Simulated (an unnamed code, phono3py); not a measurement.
# Calculated records

Scattering channels in CaO (Lime, Fm-3m), one at a time. It takes space group Fm-3m (No. 225, cubic). Conventional cell: a = 4.708 Å, b = 4.708 Å, c = 4.708 Å, α = 90.00°, β = 90.00°, γ = 90.00°. Nearest to Ca lie 6 O at 2.35 Å. Nearest to O lie 6 Ca at 2.35 Å. Farther neighbours and most contacts between anions are not listed. The calculation used DFT LDA, scalar-relativistic, plane waves, PAW; phono3py on the unnamed code's force constants (and 1 further level or step) in the unnamed code and phono3py 4.10.0, with third order supercell 4×4×4, 4×4×4 supercell, pair cutoff 4.858 Å, dipole term on, q-mesh of the transport sums 23×23×23, isotopes natural, solver RTA, delta function tetrahedron in one of its runs. The κ at 300 K, RTA, natural isotopes, mesh 23×23×23 is 31.0 W/m/K. The κ at 300 K, RTA, pure, mesh 23×23×23 is 33.0 W/m/K. The κ at 300 K, LBTE, mesh 19×19×19 is 33.2 W/m/K. On these constants κ of CaO (Lime) at 300 K is 31.0 W/(m K) in the base run, by relaxation time. The full solution gives 33.2 W/(m K) (phono3py, mesh 19×19×19). On the same constants and mesh the unnamed code's figure, which includes its coherence part, and phono3py's, which doesn't, differ by up to 2.1 %; no usable coherence part from phono3py is at hand on this mesh. The last step of the mesh series (15 to 21) moves κ at 300 K by +0.5 %, while the coarsest mesh gives 89 % of the densest value. A measured thermal conductivity near room temperature is 27 W/m/K (arXiv:1611.05714); the calculated 33.2 W/m/K differs by +23 %. Four-phonon, defect and boundary scattering, which are left out, would lower the calculated value; thermal expansion is left out too.

Measured cost of this study's runs, whether or not they are used above (LDA, CaO, 2 atoms in the unit cell, supercell 4×4×4, third-order supercell 4×4×4), on shared hosts:

| program | run | k-mesh | cutoff | dense mesh | hardware | runs | wall time |
| --- | --- | --- | --- | --- | --- | --- | --- |
| unnamed code | finite-displacement phonons and thermal conductivity | 8×8×8 | 420 eV | 23×23×23 | 1 × NVIDIA GB200 with 18 threads of Arm Neoverse V2 | 1 | 2.5 min |
| phono3py | three-phonon scattering from given force constants | – | – | 23×23×23 | 8 threads of Arm Neoverse V2 | 4 | 4.5 to 4.6 min each |
| phono3py | three-phonon scattering from given force constants (altered settings) | – | – | 5×5×5 | 8 threads of Arm Neoverse V2 | 1 | 1.2 s |
| phono3py | three-phonon scattering from given force constants (altered settings) | – | – | 7×7×7 | 8 threads of Arm Neoverse V2 | 1 | 1.4 s |
| phono3py | three-phonon scattering from given force constants (altered settings) | – | – | 11×11×11 | 8 threads of Arm Neoverse V2 | 1 | 4.8 s |
| phono3py | three-phonon scattering from given force constants | – | – | 15×15×15 | 8 threads of Arm Neoverse V2 | 1 | 23 s |
| phono3py | three-phonon scattering from given force constants | – | – | 21×21×21 | 8 threads of Arm Neoverse V2 | 1 | 2.7 min |
| phono3py | three-phonon scattering from given force constants | – | – | 19×19×19 | 8 threads of Arm Neoverse V2 | 1 | 4.8 min |
| phono3py | three-phonon scattering from given force constants | – | – | 27×27×27 | 8 threads of Arm Neoverse V2 | 1 | 1.2 s |

Each time is that of one step. Some steps read the files of earlier runs, which need not all be listed here.

[Hosts, paths, dates, database ids (printed as entryN), source tags and the programs' standing remarks are cut or masked in the printed files.]

[A step with changed settings may run another functional than the one named; its input shows which.]
